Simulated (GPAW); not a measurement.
# Near-edge structure at the O K edge of Cs2O (R-3m), part 2 of 3

Aim: the dependence of the O K near-edge features of Cs2O (R-3m) on volume.

GPAW 26.7.0; X-ray absorption from dipole matrix elements to empty bands, plane-wave PAW LDA.

So far. Step 2 (The field without a hole): The mesh shows a gap of 0.98 eV, so the hole is first treated in a charged cell, without the excited electron.

## 4. Spectrum with FCH, O atom 3

The holes are 6.8 Å apart. In GPAW the data set carries the hole's charge, so charge=0 means a charged cell and charge=-1 a neutral one. The excited electron is left out and a uniform background balances the charge. After the field has converged, empty bands are computed with the density fixed and the dipole matrix elements are summed.

The absorber has 6 Cs at 2.86 Å (octahedral, site symmetry -3m).

The input, xas.py:

```python
import numpy as np
from ase import Atoms
from ase.parallel import parprint, paropen
from gpaw import GPAW, PW, FermiDirac, Mixer, MixerDif, setup_paths
from gpaw.test import gen
setup_paths.insert(0, '.')
gen('O', name='fch1s', xcname='LDA', corehole=(1, 0, 1), write_xml=True)
from gpaw.mpi import world
world.barrier()

atoms = Atoms('Cs6O3',
    cell=[[0, -2.45720275, 6.33],
     [0, 7.37160824, 0],
     [-6.384, -3.68580412, 0]],
    scaled_positions=[[0.232, 0.744, 0],
     [0.232, 0.07733333, 0.66666667],
     [0.232, 0.41066667, 0.33333333],
     [0.768, 0.256, 0],
     [0.768, 0.58933333, 0.66666667],
     [0.768, 0.92266667, 0.33333333],
     [0, 0, 0],
     [0, 0.33333333, 0.66666667],
     [0, 0.66666667, 0.33333333]],
    pbc=True)
atoms.calc = calc = GPAW(legacy_gpaw=True, mode=PW(500), xc='LDA', setups={6: 'fch1s'},
    kpts={'size': (2, 2, 2), 'gamma': True}, occupations=FermiDirac(0.02),
    charge=0, mixer=Mixer(0.1, 5, 50), maxiter=150,
    convergence={'density': 0.0001}, txt='scf.txt')
energy = atoms.get_potential_energy() + calc.get_reference_energy()
ef = calc.get_fermi_level()
out = dict(energy=energy, fermi=ef, forces=atoms.get_forces().tolist())
parprint(f'all-electron energy {energy:.4f} eV, Fermi level {ef:.4f} eV')
ev = np.array([[calc.get_eigenvalues(k, s) for k in range(len(calc.get_ibz_k_points()))] for s in range(calc.get_number_of_spins())])
out['homo'], out['lumo'], out['counts'] = ev[ev < ef].max(), ev[ev > ef].min(), sorted(set((ev < ef).sum((0, 2)).tolist()))
out['filled'] = (ev[:, 0] < ef).sum(1).tolist()

from ase.units import Ha
from gpaw.xas import dipole_matrix_elements
nb = int(calc.get_number_of_electrons() / 2) + 180
top, nb = nb, nb + 8 + nb // 12
nscf = calc.fixed_density(kpts={'size': (3, 3, 3), 'gamma': True}, nbands=nb,
    convergence={'bands': top, 'eigenstates': 1e-5}, maxiter=60, txt='nscf.txt')
cell = atoms.cell.array
ops = [cell.T @ U.T @ np.linalg.inv(cell.T) for U in nscf.wfs.kd.symmetry.op_scc]
filled = [36]  # bands filled in the ground state, by spin
E = np.arange(-6, 34, 0.1)
fwhm = np.interp(E, [4, 25], [0.9, 3.5])
Y, X, zero, highest = 0, 0, 1e9, 1e9
for spin in range(nscf.get_number_of_spins()):
    wfs = nscf.wfs
    A = dipole_matrix_elements(wfs.setups[6])
    eps = np.zeros((wfs.kd.nibzkpts, nb))
    d = np.zeros((3, A.shape[1], wfs.kd.nibzkpts, nb), complex)
    for kpt in wfs.kpt_u:
        if kpt.s == spin and 6 in kpt.P_ani:
            eps[kpt.k] = kpt.eps_n * Ha
            d[:, :, kpt.k] = (kpt.weight * wfs.nspins / 2) ** 0.5 * np.inner(A, kpt.P_ani[6])
    world.sum(eps)
    world.sum(d)
    T = np.einsum('amkn,bmkn->abkn', d, d.conj()).real
    T = sum(np.einsum('ai,ijkn,bj->abkn', R, T, R) for R in ops) / len(ops)
    empty = np.ones_like(eps, bool) & (np.arange(nb) >= filled[spin])
    zero, highest = min(zero, eps[empty].min()), min(highest, eps[:, top - 1].min())
    lines = [(eps, T, empty)] if spin == 0 else lines + [(eps, T, empty)]
for eps, T, empty in lines:
    f = np.einsum('aakn->akn', T).reshape(3, -1)
    x = eps.ravel() - zero
    w = np.interp(x, E, fwhm) / 2.35482
    g = np.exp(-0.5 * ((E[:, None] - x) / w) ** 2) / (w * (2 * np.pi) ** 0.5)
    Y = Y + (f * empty.ravel()) @ g.T
    X = X + (f * ~empty.ravel()) @ g.T
out.update(E=E.round(2).tolist(), xas=Y.tolist(), xes=X.tolist(), zero=zero, valid=highest - zero, nk=len(eps), nb=nb)
for i in range(0, len(E), 10):
    parprint(f'{E[i]:7.2f}', *(f'{v:10.3e}' for v in Y[:, i]))
import json
with paropen('out.json', 'w') as f:
    json.dump(out, f)
```

Command:

```
$ OMP_NUM_THREADS=1 mpirun -n 2 gpaw python xas.py
```

Numbers of over 12 decimals in the logs are rounded to 6 here.

Log:

```text
Input parameters:
  convergence: {density: 0.0001}
  kpts: {gamma: True,
         size: (2, 2, 2)}
  maxiter: 150
  mixer: {backend: pulay,
          beta: 0.1,
          method: separate,
          nmaxold: 5,
          weight: 50}
  mode: {ecut: 500.0,
         name: pw}
  occupations: {fixmagmom: False,
                name: fermi-dirac,
                width: 0.02}
  setups: {6: fch1s}

Initialize ...

[... PAW data sets ...]

Reference energy: -1275338.649074  # eV

Spin-paired calculation

[... convergence settings ...]
Symmetries present (total): 4
  [... symmetry matrices ...]

8 k-points: 2 x 2 x 2 Monkhorst-Pack grid + [1/4,1/4,1/4]
6 k-points in the irreducible part of the Brillouin zone
       k-points in crystal coordinates                weights
   0:     0.00000000    0.00000000    0.00000000          1/8
   1:     0.00000000    0.00000000    0.50000000          1/8
   2:     0.00000000    0.50000000    0.50000000          2/8
   3:     0.50000000    0.00000000    0.00000000          1/8
   4:     0.50000000    0.00000000    0.50000000          1/8
   5:     0.50000000    0.50000000    0.50000000          2/8

Wave functions: Plane wave expansion
  Cutoff energy: 500.000 eV
  Number of coefficients (min, max): 7540, 7599
  Pulay-stress correction: 0.000000 eV/Ang^3 (de/decut=0.000000)
  Using FFTW library
  Wavefunction extrapolation:
    Improved wavefunction reuse through dual PAW basis

Occupation numbers: Fermi-Dirac:
  width: 0.0200  # eV

Eigensolver
   Davidson(niter=2)

Densities:
  Coarse grid: 36*40*40 grid
  Fine grid: 72*80*80 grid
  Total Charge: 1.000000

Density mixing:
  Method: separate
  Backend: pulay
  Linear mixing parameter: 0.1
  old densities: 5
  Width of damping distribution: 1.1
  Damping of long wavelength oscillations: 50

[... Hamiltonian set-up ...]
Number of atoms: 9
Number of atomic orbitals: 42
Number of bands in calculation: 42
Number of valence electrons: 72
Bands to converge: occupied

... initialized

Initializing position-dependent things.

Density initialized from atomic densities
Creating initial wave functions:
  42 bands from LCAO basis set

                Cs

         Cs        Cs
                      Cs

               Cs
                O
       Cs
         O         O

Atomic positions and initial magnetic moments

Positions:
   0 Cs     0.000000    4.914405    1.468560    ( 0.0000,  0.0000,  0.0000)
   1 Cs    -4.256000   -2.457203    1.468560    ( 0.0000,  0.0000,  0.0000)
   2 Cs    -2.128000    1.228601    1.468560    ( 0.0000,  0.0000,  0.0000)
   3 Cs     0.000000   -0.000000    4.861440    ( 0.0000,  0.0000,  0.0000)
   4 Cs    -4.256000   -0.000000    4.861440    ( 0.0000,  0.0000,  0.0000)
   5 Cs    -2.128000    3.685804    4.861440    ( 0.0000,  0.0000,  0.0000)
   6 O      0.000000    0.000000    0.000000    ( 0.0000,  0.0000,  0.0000)
   7 O     -4.256000   -0.000000    0.000000    ( 0.0000,  0.0000,  0.0000)
   8 O     -2.128000    3.685804    0.000000    ( 0.0000,  0.0000,  0.0000)

Unit cell:
           periodic     x           y           z      points  spacing
  1. axis:    yes    0.000000   -2.457203    6.330000    36     0.1758
  2. axis:    yes    0.000000    7.371608    0.000000    40     0.1513
  3. axis:    yes   -6.384000   -3.685804    0.000000    40     0.1596

  Lengths:   6.790195   7.371608   7.371608
  Angles:  120.000000  79.575624 111.215400

Effective grid spacing dv^(1/3) = 0.1729

iter:   1   -85.929803
iter:   2   -73.516400   -1.07  -0.85
iter:   3   -60.495345   -0.48  -0.94
iter:   4   -64.178723   -0.73  -1.18
iter:   5   -59.966968   -1.53  -1.13
iter:   6   -59.068758   -2.01  -1.30
iter:   7   -58.450082   -0.99  -1.38
iter:   8   -57.939295   -1.69  -1.67
iter:   9   -57.966666   -2.31  -2.07
iter:  10   -57.961053c  -2.68  -2.08
iter:  11   -57.948804c  -3.54  -2.26
iter:  12   -57.952683c  -3.21  -2.64
iter:  13   -57.948864c  -3.47  -2.60
iter:  14   -57.948782c  -4.02  -2.77
iter:  15   -57.948288c  -4.70  -2.93
iter:  16   -57.948280c  -4.92  -3.47
iter:  17   -57.948238c  -5.55  -3.47
iter:  18   -57.948257c  -5.49  -3.62
iter:  19   -57.948222c  -5.72  -3.76
iter:  20   -57.948223c  -6.75  -4.07c
iter:  21   -57.948222c  -7.82c -4.26c

Converged after 21 iterations.

Dipole moment: (-0.000000, -0.000000, -0.000000) |e|*Ang

Energy contributions relative to reference atoms: (reference = -1275338.649074)

Kinetic:         +2.627663
Potential:      -11.338865
External:        +0.000000
XC:             -49.129193
Entropy (-ST):   -0.000000
Local:           -0.107826
SIC:             +0.000000
--------------------------
Free energy:    -57.948222
Extrapolated:   -57.948222

Showing only first 2 kpts
 Kpt  Band  Eigenvalues  Occupancy
  0    34      5.15561    2.00000
  0    35      5.20752    2.00000
  0    36      6.23453    0.00000
  0    37      8.28281    0.00000

  1    34      5.07923    2.00000
  1    35      5.12811    2.00000
  1    36      7.53161    0.00000
[...]
Fermi level: 5.77439

Gap: 1.027 eV
Transition (v -> c):
  (s=0, k=0, n=35, [0.00, 0.00, 0.00]) -> (s=0, k=0, n=36, [0.00, 0.00, 0.00])
No difference between direct/indirect transitions

Forces in eV/Ang:
  0 Cs    0.00000   -0.27054   -0.21181
  1 Cs    0.23047    0.13365   -0.19159
  2 Cs   -0.23047    0.13365   -0.19159
  3 Cs    0.00000    0.27054    0.21181
  4 Cs    0.23047   -0.13365    0.19159
  5 Cs   -0.23047   -0.13365    0.19159
  6 O     0.00000    0.00000    0.00000
  7 O     0.00866    0.00000    0.00000
  8 O    -0.00866    0.00000    0.00000
Scalar-relativistic atomic LDA calculation for O (Oxygen, Z=8)
Core hole in 1s state (1s occupation: 1.0)
300 radial gridpoints.
|------------------------------------------------|
|------------------------------------------------|
[... the atom generator's iteration count ...]

Energy contributions:
-------------------------
Kinetic:      +54.046737
XC:            -5.876031
Potential:   -102.458324
-------------------------
Total:        -54.287618

state      eigenvalue         ekin         rmax
-----------------------------------------------
1s^1.0 :   -21.731873    30.611423        0.127
2s^2.0 :    -1.594915     4.066245        0.801
2p^4.0 :    -1.067100     3.825706        0.682
-----------------------------------------------
(units: Bohr and Hartree)

Generating PAW setup
Kinetic energy of the core from tauc = 30.636371
Cutoffs:
rc(s)=1.300
rc(p)=1.130
rc(d)=1.170
rc(vbar)=1.300
rc(comp)=1.260
rc(nct)=1.300

Kinetic energy of the core states: 30.611423
Charge: 1.0
Core electrons: 1.0
Valence electrons: 6.0
Pseudo-core charge: 0.000198
Shape function alpha=6.299
Pseudo-electron charge 5.280306
state    eigenvalue         norm
--------------------------------
2s(2) :    -1.594915     1.065643
*s    :    -0.594915
2p(4) :    -1.067100     0.787205
*p    :    -0.067100
*d    :     0.000000
--------------------------------

Diagonalizing with gridspacing h=0.050

state   all-electron     PAW
-------------------------------
2s:      -1.594915    -1.596334
2p:      -1.067100    -1.073375
*d:                   -0.060686
*f:                   -0.013559
-------------------------------
all-electron energy -1275396.5973 eV, Fermi level 5.7744 eV
[...]
31.00  5.123e-05  5.063e-05  4.617e-05
  32.00  4.775e-05  4.656e-05  4.388e-05
  33.00  4.662e-05  4.580e-05  4.363e-05
```

Elapsed: 4.6 min, on 2 MPI ranks of Arm Neoverse V2, shared host; peak memory 0.55 GiB; 9.2 min of CPU time.

The O K spectrum, O atom 3, full core hole (charged cell) (energy from the lowest empty level; intensity scaled to a mean of 1 over the first 20 eV; polarised curves are means over the symmetry-equivalent atoms):

```csv
E (eV),isotropic,ε ⊥ c,ε ∥ c
-2.0,0.00,0.00,0.00
-1.5,0.00,0.00,0.00
-1.0,0.00,0.00,0.00
-0.5,0.00,0.00,0.00
0.0,0.01,0.01,0.00
0.5,0.08,0.09,0.06
1.0,0.31,0.35,0.21
1.5,0.68,0.78,0.49
2.0,0.98,0.87,1.22
2.5,0.94,0.67,1.47
3.0,0.64,0.46,1.01
3.5,0.76,0.68,0.92
4.0,1.19,1.35,0.86
4.5,1.17,1.37,0.78
5.0,1.11,1.11,1.12
5.5,1.39,1.24,1.68
6.0,1.73,1.65,1.87
6.5,1.90,1.93,1.85
7.0,1.70,1.75,1.59
7.5,1.26,1.33,1.13
8.0,0.90,0.94,0.83
8.5,0.69,0.71,0.65
9.0,0.69,0.73,0.60
9.5,0.88,0.93,0.78
10.0,1.09,1.11,1.05
10.5,1.15,1.14,1.17
11.0,1.08,1.08,1.08
11.5,0.97,1.01,0.90
12.0,0.93,1.01,0.78
12.5,0.98,1.07,0.79
13.0,1.03,1.10,0.90
13.5,1.07,1.09,1.04
14.0,1.09,1.06,1.17
14.5,1.09,1.02,1.24
15.0,1.05,0.97,1.20
15.5,0.98,0.92,1.09
16.0,0.93,0.91,0.97
16.5,0.93,0.95,0.91
17.0,0.97,1.01,0.90
17.5,1.02,1.07,0.93
18.0,1.05,1.10,0.96
18.5,1.05,1.09,0.97
19.0,1.01,1.03,0.97
19.5,0.96,0.95,0.97
20.0,0.90,0.87,0.95
20.5,0.84,0.80,0.93
21.0,0.82,0.78,0.90
21.5,0.82,0.78,0.89
22.0,0.85,0.82,0.90
22.5,0.88,0.86,0.91
23.0,0.91,0.90,0.92
23.5,0.92,0.92,0.91
24.0,0.90,0.91,0.88
24.5,0.87,0.89,0.84
25.0,0.83,0.84,0.81
25.5,0.79,0.79,0.80
26.0,0.77,0.75,0.80
26.5,0.76,0.73,0.82
27.0,0.77,0.73,0.85
27.5,0.79,0.75,0.88
28.0,0.83,0.80,0.90
28.5,0.87,0.85,0.92
29.0,0.90,0.90,0.92
29.5,0.92,0.92,0.90
30.0,0.91,0.93,0.87
30.5,0.89,0.91,0.83
31.0,0.86,0.88,0.80
31.5,0.82,0.85,0.78
```

Main maxima below 24 eV (height): 2.2 eV (1.03), 4.2 eV (1.25), 6.5 eV (1.90), 10.4 eV (1.15), 14.2 eV (1.10) and 18.2 eV (1.05). A K edge sees empty p states on the absorber.

The hole costs E(hole) − E(ground) = 525.21 eV, and the lowest empty level of the hole cell on the spectrum's mesh lies at 6.23 eV, which puts the zero at 531.44 eV. One term is added: -8.83 eV, since the hole is spin-paired here and a spin-polarised one costs that much less in the free atom (computed apart). The photon energy is then 522.61 eV. The functional and the charged cell's background leave an error in such absolute values: in the free atom LDA prices this hole 4.1 eV below PBE (computed apart), and PBE is itself good to a few eV.

## 5. Supercell without a hole, the energy reference

The cell changes for the next run, so it gets a reference energy of its own.

The cell differs from the one that the last finished run ended in (a 6.790 → 6.580 Å, b 7.372 → 7.143 Å, c 7.372 → 7.143 Å).

The input, scf.py:

```python
import numpy as np
from ase import Atoms
from ase.parallel import parprint, paropen
from gpaw import GPAW, PW, FermiDirac, Mixer, MixerDif, setup_paths
from gpaw.test import gen
setup_paths.insert(0, '.')
gen('O', name='nch1s', xcname='LDA', corehole=(1, 0, 0), write_xml=True)
from gpaw.mpi import world
world.barrier()

atoms = Atoms('Cs6O3',
    cell=[[0, -2.3811575, 6.13409985],
     [0, 7.1434725, 0],
     [-6.18642866, -3.57173625, 0]],
    scaled_positions=[[0.232, 0.744, 0],
     [0.232, 0.07733333, 0.66666667],
     [0.232, 0.41066667, 0.33333333],
     [0.768, 0.256, 0],
     [0.768, 0.58933333, 0.66666667],
     [0.768, 0.92266667, 0.33333333],
     [0, 0, 0],
     [0, 0.33333333, 0.66666667],
     [0, 0.66666667, 0.33333333]],
    pbc=True)
atoms.calc = calc = GPAW(legacy_gpaw=True, mode=PW(500), xc='LDA', setups={6: 'nch1s'},
    kpts={'size': (2, 2, 2), 'gamma': True}, occupations=FermiDirac(0.02),
    charge=0, mixer=Mixer(0.1, 5, 50), maxiter=150,
    convergence={'density': 0.0001}, txt='scf.txt')
energy = atoms.get_potential_energy() + calc.get_reference_energy()
ef = calc.get_fermi_level()
out = dict(energy=energy, fermi=ef, forces=atoms.get_forces().tolist())
parprint(f'all-electron energy {energy:.4f} eV, Fermi level {ef:.4f} eV')
ev = np.array([[calc.get_eigenvalues(k, s) for k in range(len(calc.get_ibz_k_points()))] for s in range(calc.get_number_of_spins())])
out['homo'], out['lumo'], out['counts'] = ev[ev < ef].max(), ev[ev > ef].min(), sorted(set((ev < ef).sum((0, 2)).tolist()))
out['filled'] = (ev[:, 0] < ef).sum(1).tolist()
import json
with paropen('out.json', 'w') as f:
    json.dump(out, f)
```

Command:

```
$ OMP_NUM_THREADS=1 mpirun -n 2 gpaw python scf.py
```

Log:

```text
Input parameters:
  convergence: {density: 0.0001}
  kpts: {gamma: True,
         size: (2, 2, 2)}
  maxiter: 150
  mixer: {backend: pulay,
          beta: 0.1,
          method: separate,
          nmaxold: 5,
          weight: 50}
  mode: {ecut: 500.0,
         name: pw}
  occupations: {fixmagmom: False,
                name: fermi-dirac,
                width: 0.02}
  setups: {6: nch1s}

Initialize ...

[...]
2s(2) :    -0.872866     1.079797
*s    :     0.127134
2p(4) :    -0.337925     0.876472
*p    :     0.662075
*d    :     0.000000
--------------------------------

Diagonalizing with gridspacing h=0.050

state   all-electron     PAW
-------------------------------
2s:      -0.872866    -0.873954
2p:      -0.337925    -0.341740
*d:                    0.050276
*f:                    0.077289
-------------------------------
all-electron energy -1275921.9341 eV, Fermi level 6.7271 eV
[key lines of the parts left out:]
Converged after 18 iterations.
Dipole moment: (0.000000, 0.000000, -0.000000) |e|*Ang
Free energy:    -32.618276
Fermi level: 6.72708
```

The job ended after 23 s (2 MPI ranks; peak memory 0.27 GiB; 47 s of CPU time).

Reference energy: -1275921.934 eV with the cores included.

## 6. Spectrum with FCH, O atom 3

Shorter bonds are expected to push antibonding states and scattering resonances up, and longer ones down; the cell is scaled to test that.

Changed against the first core-hole run: volume scale from 1 to 0.91.

xas.py, as its differences from that of step 4:

```diff
@@ -11,5 +11,5 @@
 atoms = Atoms('Cs6O3',
-    cell=[[0, -2.45720275, 6.33],
-     [0, 7.37160824, 0],
-     [-6.384, -3.68580412, 0]],
+    cell=[[0, -2.3811575, 6.13409985],
+     [0, 7.1434725, 0],
+     [-6.18642866, -3.57173625, 0]],
     scaled_positions=[[0.232, 0.744, 0],
@@ -38,3 +38,3 @@
 from gpaw.xas import dipole_matrix_elements
-nb = int(calc.get_number_of_electrons() / 2) + 180
+nb = int(calc.get_number_of_electrons() / 2) + 164
 top, nb = nb, nb + 8 + nb // 12
```

Command:

```
$ OMP_NUM_THREADS=1 mpirun -n 2 gpaw python xas.py
```

Log:

```text
Input parameters:
  convergence: {density: 0.0001}
  kpts: {gamma: True,
         size: (2, 2, 2)}
  maxiter: 150
  mixer: {backend: pulay,
          beta: 0.1,
          method: separate,
          nmaxold: 5,
          weight: 50}
  mode: {ecut: 500.0,
         name: pw}
  occupations: {fixmagmom: False,
                name: fermi-dirac,
                width: 0.02}
  setups: {6: fch1s}

Initialize ...

[...]
*p    :    -0.067100
*d    :     0.000000
--------------------------------

Diagonalizing with gridspacing h=0.050

state   all-electron     PAW
-------------------------------
2s:      -1.594915    -1.596334
2p:      -1.067100    -1.073375
*d:                   -0.060686
*f:                   -0.013559
-------------------------------
all-electron energy -1275397.4565 eV, Fermi level 6.8747 eV
[...]
32.00  5.258e-05  5.267e-05  4.781e-05
  33.00  4.874e-05  4.784e-05  4.434e-05
[key lines of the parts left out:]
Converged after 23 iterations.
Dipole moment: (0.000000, -0.000000, 0.000000) |e|*Ang
Free energy:    -58.807430
Fermi level: 6.87471
```

Run time: 3.7 min. Hardware: 2 MPI ranks; peak memory 0.51 GiB; 7.4 min of CPU time.

```csv
E (eV),first run,this run
-2.0,0.00,0.00
-1.0,0.00,0.00
0.0,0.01,0.01
1.0,0.31,0.39
2.0,0.98,1.15
3.0,0.64,0.61
4.0,1.19,1.14
5.0,1.11,1.05
6.0,1.73,1.56
7.0,1.70,1.79
8.0,0.90,1.06
9.0,0.69,0.64
10.0,1.09,0.91
11.0,1.08,1.17
12.0,0.93,0.98
13.0,1.03,0.95
14.0,1.09,1.07
15.0,1.05,1.09
16.0,0.93,0.99
17.0,0.97,0.91
18.0,1.05,0.99
19.0,1.01,1.05
20.0,0.90,0.99
21.0,0.82,0.87
22.0,0.85,0.79
23.0,0.91,0.82
24.0,0.90,0.89
25.0,0.83,0.89
26.0,0.77,0.84
27.0,0.77,0.77
28.0,0.83,0.74
29.0,0.90,0.78
30.0,0.91,0.87
31.0,0.86,0.91
```

Against the first run the r.m.s. difference is 9 %. The highest intensity below 16 eV goes from 6.5 eV (1.90) to 6.7 eV (1.87).

The photon energy of the zero moves by +0.37 eV.

## 7. Supercell without a hole, the energy reference

The cell changes for the next run, so it gets a reference energy of its own.

The cell differs from the one that the last finished run ended in (a 6.580 → 6.722 Å, b 7.143 → 7.297 Å, c 7.143 → 7.297 Å).

scf.py, as its differences from that of step 5:

```diff
@@ -11,5 +11,5 @@
 atoms = Atoms('Cs6O3',
-    cell=[[0, -2.3811575, 6.13409985],
-     [0, 7.1434725, 0],
-     [-6.18642866, -3.57173625, 0]],
+    cell=[[0, -2.43238082, 6.26605623],
+     [0, 7.29714246, 0],
+     [-6.31951074, -3.64857123, 0]],
     scaled_positions=[[0.232, 0.744, 0],
```

Command:

```
$ OMP_NUM_THREADS=1 mpirun -n 2 gpaw python scf.py
```

Log:

```text
Input parameters:
  convergence: {density: 0.0001}
  kpts: {gamma: True,
         size: (2, 2, 2)}
  maxiter: 150
  mixer: {backend: pulay,
          beta: 0.1,
          method: separate,
          nmaxold: 5,
          weight: 50}
  mode: {ecut: 500.0,
         name: pw}
  occupations: {fixmagmom: False,
                name: fermi-dirac,
                width: 0.02}
  setups: {6: nch1s}

Initialize ...

[...]
2s(2) :    -0.872866     1.079797
*s    :     0.127134
2p(4) :    -0.337925     0.876472
*p    :     0.662075
*d    :     0.000000
--------------------------------

Diagonalizing with gridspacing h=0.050

state   all-electron     PAW
-------------------------------
2s:      -0.872866    -0.873954
2p:      -0.337925    -0.341740
*d:                    0.050276
*f:                    0.077289
-------------------------------
all-electron energy -1275921.9027 eV, Fermi level 5.9824 eV
[key lines of the parts left out:]
Converged after 22 iterations.
Dipole moment: (-0.000000, 0.000000, -0.000000) |e|*Ang
Free energy:    -32.586904
Fermi level: 5.98243
```

Elapsed: 28 s, on 2 MPI ranks; peak memory 0.28 GiB.

Reference energy: -1275921.903 eV with the cores included.

[end of part 2 of 3]

[Banner, clock and machine lines of the logs are left out without a mark of their own.]

[Logs are printed without paths, hosts, clocks, repeated set-up lines and the standing remarks that a program may print on its own settings, such as how far it seeks lower states.]

[Hosts, paths, dates, database ids (printed as entryN), source tags and the programs' standing remarks are cut or masked in the printed files.]

[Lists of maxima count a maximum above −3 eV only where it reaches 4 % of the highest in the window and stands out from its surroundings by 2 % of it (1.5 % where it reaches 55 %); shoulders and weaker maxima are passed over, and of the rest the first, up to two pre-edge ones and the few strongest are named.]
